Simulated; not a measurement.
# CeN (Fm-3m): relaxing the cell for a phonon run

Task: relax CeN (Fm-3m) tightly.

Calculated with an electronic-structure code; DFT PBEsol+U, scalar-relativistic, plane waves, PAW.

The database entry behind the starting cell differs from later determinations by our own check (0.1 to 0.3 % short, probably kX units), so it need not match the best structure at ambient conditions.

In doubt: a part-filled 4f shell, where there is one, can sit in one of many states (steps 2, 3, 4, 6, 7), so energies may not be the lowest and differences between runs may mislead; derivatives with an open 4f shell can jump between states (steps 2, 3, 4, 6, 7), which bears on forces and vibrations.

### 1. The starting structure

The structure is cubic, space group Fm-3m (No. 225). The conventional cell has a = 5.011 Å, b = 5.011 Å, c = 5.011 Å, α = 90.00°, β = 90.00°, γ = 90.00°. Nearest to Ce lie 6 N at 2.51 Å. N has 6 Ce at 2.51 Å nearest. Farther neighbours and most contacts between anions are not listed.

As a file:

```cif
data_structure
_symmetry_space_group_name_H-M 'Fm-3m'
_symmetry_Int_Tables_number 225
_cell_length_a 5.0110
_cell_length_b 5.0110
_cell_length_c 5.0110
_cell_angle_alpha 90.000
_cell_angle_beta 90.000
_cell_angle_gamma 90.000
_cell_volume 125.83
loop_
_atom_site_label
_atom_site_type_symbol
_atom_site_symmetry_multiplicity
_atom_site_Wyckoff_symbol
_atom_site_fract_x
_atom_site_fract_y
_atom_site_fract_z
_atom_site_occupancy
Ce1 Ce 4 a 0.00000 0.00000 0.00000 1
N1 N 4 b 0.50000 0.00000 0.00000 1
```

### 2. A magnetic order at the starting cell, 2 atoms

Phonons depend on the magnetic state, so simple orders are compared first, at the starting cell. This run starts ferromagnetic.

input.yaml reads:

```yaml
crystal:
  lattice:
    - [0.0, 2.5055, 2.5055]
    - [2.5055, 0.0, 2.5055]
    - [2.5055, 2.5055, 0.0]
  atoms:
    - { symbol: Ce, position: [0.0, 0.0, 0.0], spin: 1.0 }
    - { symbol: "N", position: [0.5, 0.5, 0.5] }
kpoints:
  mp_grid: { grid: [10, 10, 10] }
hamiltonian:
  xc: pbesol
  hubbard: { sites: [{ species: Ce, l: f, u_eff: 5.0 }] }
scf:
  occupations: { method: gaussian, width: 0.05 }
  max_iter: 100
output:
  forces: true
  stress: true
  eigenvalues: true
  populations: true
magnetization:
  spin_polarized: true
```

The run is started by

```sh
> dft run input.yaml --threads 4 --pin off --max-ram 14336MiB --backend cpu --events-out ev --progress --plain --runs-dir out
```

Numbers of over 12 decimals in the logs are rounded to 6 here.

What it wrote:

```text
Ce: projections on atomic orbitals take those of the free atom [Kr 4d10] 4f1 5s2 5p6 5d1 6s2, of charge +0.00 (hamiltonian.pseudopotentials.projection_atoms); the dataset's partial waves leave at most 1.4e-5 of an orbital's norm unspanned inside its sphere
[...]
k-point 46 ↓: bands = [... 5 lower, 12.4589, 14.0542, 14.3713, 16.7761, 18.4751, 19.7165, 19.7713, 19.8597, ... 9 higher]
Occupation matrices written to <dir>
--- Löwdin populations: 2 sites ---
  site symbol       q [e]    m [muB]
     0     Ce     11.4181     1.0154
     1      N      5.5527    -0.0194
  spilling = 0.001720 (of n_electrons = 17.000000)
[key lines of the parts left out:]
SCF converged after 16 iterations (6 of them in the search for the orbital order of the open f shells)
Magnetization: 0.9986 μB (8.9993 up, 8.0007 down)
Free energy (F): -6864.926952 eV
Fermi energy:    14.702908 eV
P = ⅓ Tr σ = 16.1565 GPa (161.565 kbar)
```

Elapsed: 8.1 s, on 4 threads of Arm Neoverse V1, shared host; peak memory 0.42 GiB.

Numbers from this step:

```
magnetization          : 0.9986 μB
absolute magnetization : 1.042 μB
site moments           : 0.8814, -0.01601 μB
pressure               : 16.16 GPa
volume per atom        : 15.73 Å³
gap on the k-mesh      : 0 eV
```

The cell carries a net spin moment of 1.00 μB and an absolute one of 1.04 μB.

### 3. A magnetic order at the starting cell, 4 atoms

Phonons depend on the magnetic state, so simple orders are compared first, at the starting cell. This run starts antiferromagnetic, q = (0.5, 0.5, 0.5).

System of this step: CeN (Fm-3m). The structure is cubic, space group Fm-3m (No. 225). The conventional cell has a = 5.011 Å, b = 5.011 Å, c = 5.011 Å, α = 90.00°, β = 90.00°, γ = 90.00°. Ce has 6 N at 2.51 Å nearest. Nearest to N lie 6 Ce at 2.51 Å. Farther neighbours and most contacts between anions are not listed.

input.yaml, the sections that differ from step 2:

```yaml
crystal:
  lattice:
    - [2.5055, 0.0, -2.5055]
    - [2.5055, -2.5055, 0.0]
    - [-2.5055, -2.5055, -5.011]
  atoms:
    - { symbol: Ce, position: [0.0, 0.5, 0.5], spin: -1.0 }
    - { symbol: Ce, position: [0.0, 0.0, 0.0], spin: 1.0 }
    - { symbol: "N", position: [0.5, 0.25, 0.75] }
    - { symbol: "N", position: [0.5, 0.75, 0.25] }
kpoints:
  mp_grid: { grid: [12, 12, 12] }
# hamiltonian, scf, output, magnetization: as in step 2
```

What it wrote:

```text
[...]
Crystal: 4 atoms, lattice volume = 62.913 Å³
Basis set: ecut = 420 eV, 1219 PW (Γ), exchange–correlation on 48×48×90 points (8 copies of the dense FFT grid, shifted against one another)
Bands: 39, of which v1, the nominal top of the filled ones, is band 17 counted from 1 (16 counted from 0)
Symmetry: 12 space group operations
[...]
k-point 188 ↓: bands = [... 13 lower, 13.0706, 13.9421, 13.9587, 14.5782, 17.4703, 17.4851, 18.2708, 18.4532, ... 18 higher]
Occupation matrices written to <dir>
--- Löwdin populations: 4 sites ---
  site symbol       q [e]    m [muB]
     0     Ce     11.4208    -0.9776
     1     Ce     11.4208     0.9776
     2      N      5.5501    -0.0000
     3      N      5.5501    -0.0000
  spilling = 0.001714 (of n_electrons = 34.000000)
[key lines of the parts left out:]
SCF converged after 15 iterations (7 of them in the search for the orbital order of the open f shells)
Magnetization: 0.0000 μB (17.0000 up, 17.0000 down)
Free energy (F): -13729.860203 eV
Fermi energy:    14.675098 eV
P = ⅓ Tr σ = 16.0063 GPa (160.063 kbar)
```

Elapsed: 96 s, on 4 threads; peak memory 1.2 GiB; 6 min of CPU time.

Numbers from this step:

```yaml
absolute_magnetization: 1.972 μB
site_moments: -0.8762, 0.8762, -6.88e-7, -6.88e-7 μB
pressure: 16.01 GPa
```

The cell carries a net spin moment of 0.00 μB and an absolute one of 1.97 μB, so the moments cancel.

### 4. A magnetic order at the starting cell, 4 atoms (run 2)

Phonons depend on the magnetic state, so simple orders are compared first, at the starting cell. This run starts antiferromagnetic, q = (0.5, 0.5, 0).

input.yaml, the sections that differ from step 3:

```yaml
crystal:
  lattice:
    - [2.5055, -2.5055, 0.0]
    - [-2.5055, -2.5055, 0.0]
    - [0.0, 0.0, -5.011]
  atoms:
    - { symbol: Ce, position: [0.5, 0.5, 0.5], spin: -1.0 }
    - { symbol: Ce, position: [0.0, 0.0, 0.0], spin: 1.0 }
    - { symbol: "N", position: [0.5, 0.5, 0.0] }
    - { symbol: "N", position: [0.0, 0.0, 0.5] }
kpoints:
  mp_grid: { grid: [8, 8, 6] }
# hamiltonian, scf, output, magnetization: as in step 3
```

What it wrote:

```text
[...]
Crystal: 4 atoms, lattice volume = 62.913 Å³
Basis set: ecut = 420 eV, 1245 PW (Γ), exchange–correlation on 48×48×72 points (8 copies of the dense FFT grid, shifted against one another)
Bands: 39, of which v1, the nominal top of the filled ones, is band 17 counted from 1 (16 counted from 0)
Symmetry: 16 space group operations
[...]
k-point 59 ↓: bands = [... 13 lower, 14.1206, 14.1352, 14.1352, 14.6210, 17.4792, 17.4792, 17.5187, 17.5187, ... 18 higher]
Occupation matrices written to <dir>
--- Löwdin populations: 4 sites ---
  site symbol       q [e]    m [muB]
     0     Ce     11.4209    -0.9641
     1     Ce     11.4209     0.9641
     2      N      5.5500    -0.0337
     3      N      5.5500     0.0337
  spilling = 0.001713 (of n_electrons = 34.000000)
[key lines of the parts left out:]
SCF converged after 16 iterations (7 of them in the search for the orbital order of the open f shells)
Magnetization: -0.0000 μB (17.0000 up, 17.0000 down)
Free energy (F): -13729.865628 eV
Fermi energy:    14.698914 eV
P = ⅓ Tr σ = 15.9337 GPa (159.337 kbar)
```

It took 25 s on 4 threads; peak memory 0.58 GiB; 91 s of CPU time.

The cell carries a net spin moment of 0.00 μB and an absolute one of 1.98 μB, so the moments cancel.

### 5. The orders compared

An antiferromagnetic start is carried into the relaxation if it ends more than 3 meV per atom below the ferromagnetic start.

Numbers from this step:

- start carried on: ferromagnetic

Orders, by row:

| starting order | atoms | energy from the first start (meV/atom) | largest moment (μB) | gap on mesh (eV) | net moment of the cell (μB) | order kept |
| --- | --- | --- | --- | --- | --- | --- |
| ferromagnetic | 2 | 0 | 0.88 | 0 | 1 | yes |
| antiferromagnetic, q = (0.5, 0.5, 0.5) | 4 | -1.5 | 0.88 | 0 | 0 | yes |
| antiferromagnetic, q = (0.5, 0.5, 0) | 4 | -2.9 | 0.87 | 0 | 0 | yes |

The start carried on is the ferromagnetic one.

### 6. Probe on a coarse mesh

First a cheap look: the gap decides the mesh and the occupations, the pressure tells how far the cell has to move.

System of this step: CeN (Fm-3m). The structure is cubic, space group Fm-3m (No. 225). Conventional cell: a = 5.011 Å, b = 5.011 Å, c = 5.011 Å, α = 90.00°, β = 90.00°, γ = 90.00°. Nearest to Ce lie 6 N at 2.51 Å. Nearest to N lie 6 Ce at 2.51 Å. Farther neighbours and most contacts between anions are not listed.

input.yaml, the sections that differ from step 4:

```yaml
crystal:
  lattice:
    - [0.0, 2.5055, 2.5055]
    - [2.5055, 0.0, 2.5055]
    - [2.5055, 2.5055, 0.0]
  atoms:
    - { symbol: Ce, position: [0.0, 0.0, 0.0], spin: 1.0 }
    - { symbol: "N", position: [0.5, 0.5, 0.5] }
kpoints:
  mp_grid: { grid: [6, 6, 6] }
scf:
  occupations: { method: gaussian, width: 0.1 }
  lower_state_search: "off"
# hamiltonian, output, magnetization: as in step 4
```

What it wrote:

```text
[...]
band count auto-derived: 19, from the close of a first SCF at 13 (N_el = 17.0; filled up to band 9; 13 by the electrons, moments and atoms)
[...]
Crystal: 2 atoms, lattice volume = 31.457 Å³
Basis set: ecut = 420 eV, 609 PW (Γ), exchange–correlation on 48×48×48 points (8 copies of the dense FFT grid, shifted against one another)
[...]
k-point 15 ↓: bands = [... 5 lower, 12.7786, 13.9729, 14.4772, 16.2063, 18.8588, 19.6062, 19.6930, 19.7504, ... 6 higher]
Occupation matrices written to <dir>
--- Löwdin populations: 2 sites ---
  site symbol       q [e]    m [muB]
     0     Ce     11.4206     0.9800
     1      N      5.5505    -0.0258
  spilling = 0.001701 (of n_electrons = 17.000000)
[key lines of the parts left out:]
SCF converged after 32 iterations (28 of them on 13 bands)
Magnetization: 0.9565 μB (8.9783 up, 8.0217 down)
Free energy (F): -6864.927422 eV
Fermi energy:    14.694256 eV
P = ⅓ Tr σ = 15.3082 GPa (153.082 kbar)
```

Run time: 1.9 s. Hardware: 4 threads; peak memory 0.31 GiB.

Numbers from this step:

```
magnetization          : 0.9565 μB
absolute magnetization : 1.011 μB
site moments           : 0.8608, -0.02196 μB
pressure               : 15.31 GPa
```

The coarse mesh shows no gap and a pressure of 15.3 GPa.

### 7. Coarse relaxation

A rough relaxation comes first, because large forces or stress need no tight tolerances yet.

input.yaml, the sections that differ from step 6:

```yaml
crystal:
  lattice:
    - [0.0, 2.5055, 2.5055]
    - [2.5055, 0.0, 2.5055]
    - [2.5055, 2.5055, 0.0]
  atoms:
    - { symbol: Ce, position: [0.0, 0.0, 0.0], spin: 0.95 }
    - { symbol: "N", position: [0.5, 0.5, 0.5] }
kpoints:
  mp_grid: { grid: [8, 8, 8] }
scf:
  occupations: { method: gaussian, width: 0.1 }
relax:
  adjacent_minimum: "off"
  f_tol: 0.05
  max_steps: 80
  cell: { stress_tol: 0.5 }
# hamiltonian, output, magnetization: as in step 6
```

What it wrote:

```text
[...]
cell:  # Å, volume = 34.7071 Å³
    - [0, 2.588984, 2.588984]
    - [2.588984, 0, 2.588984]
    - [2.588984, 2.588984, 0]
  atoms:
    - { symbol: Ce, position: [0, 0, 0] }
    - { symbol: N, position: [0.500000, 0.500000, 0.500000] }
--- Löwdin populations: 2 sites ---
  site symbol       q [e]    m [muB]
     0     Ce     11.3463     1.0392
     1      N      5.6218    -0.0366
  spilling = 0.001878 (of n_electrons = 17.000000)
[key lines of the parts left out:]
SCF converged after 6 iterations
Magnetization: 1.0045 μB (9.0023 up, 7.9977 down)
Free energy (F): -6865.081852 eV
Fermi energy:    12.872798 eV
P = ⅓ Tr σ = 0.3466 GPa (3.466 kbar)
```

Run time: 5.9 s. Hardware: 4 threads; peak memory 0.35 GiB; 20 s of CPU time.

The steps of the relaxation:

| step | energy less that of the first step (eV) | largest force component (eV/Å) | pressure (GPa) | volume (Å³) |
| --- | --- | --- | --- | --- |
| 1 | 0.0000 | 0.0000 | 15.89 | 31.46 |
| 2 | -0.1124 | 0.0000 | -5.74 | 36.29 |
| 3 | -0.1437 | 0.0000 | -0.64 | 34.86 |
| 4 | -0.1442 | 0.0000 | -0.02 | 34.71 |
| 5* | -0.1533 | 0.0000 | 0.35 | 34.71 |

Relaxation steps marked * repeat the geometry before them on a plane-wave basis chosen anew for their cell, so energy and pressure can jump there.

Forces are held to the 48 operations that the run works with; a distortion that breaks them can't arise in this run.

| conventional cell, symmetrised | before | after | change |
| --- | --- | --- | --- |
| a (Å) | 5.011 | 5.178 | +3.3 % |
| b (Å) | 5.011 | 5.178 | +3.3 % |
| c (Å) | 5.011 | 5.178 | +3.3 % |
| volume (Å³/atom) | 15.73 | 17.35 | +10.3 % |

The relaxed structure:

```xyz
2
Lattice="0.0000 2.5890 2.5890 2.5890 0.0000 2.5890 2.5890 2.5890 0.0000" Properties=species:S:1:pos:R:3 pbc="T T T"
Ce    0.0000    0.0000    0.0000
N     2.5890    2.5890    2.5890
```

Numbers from this step:

* magnetization: 1.005 μB
* absolute magnetization: 1.079 μB
* site moments: 0.9264, -0.03161 μB
* pressure: 0.3466 GPa
* volume per atom: 17.35 Å³

In this step the volume went from 15.73 to 17.35 Å³/atom.

(Continued in part 2 of 2.)

[Logs are printed without paths, hosts, clocks, repeated set-up lines and the standing remarks that a program may print on its own settings, such as how far it seeks lower states.]

[Hosts, paths, dates, database ids (printed as entryN), source tags and the programs' standing remarks are cut or masked in the printed files.]
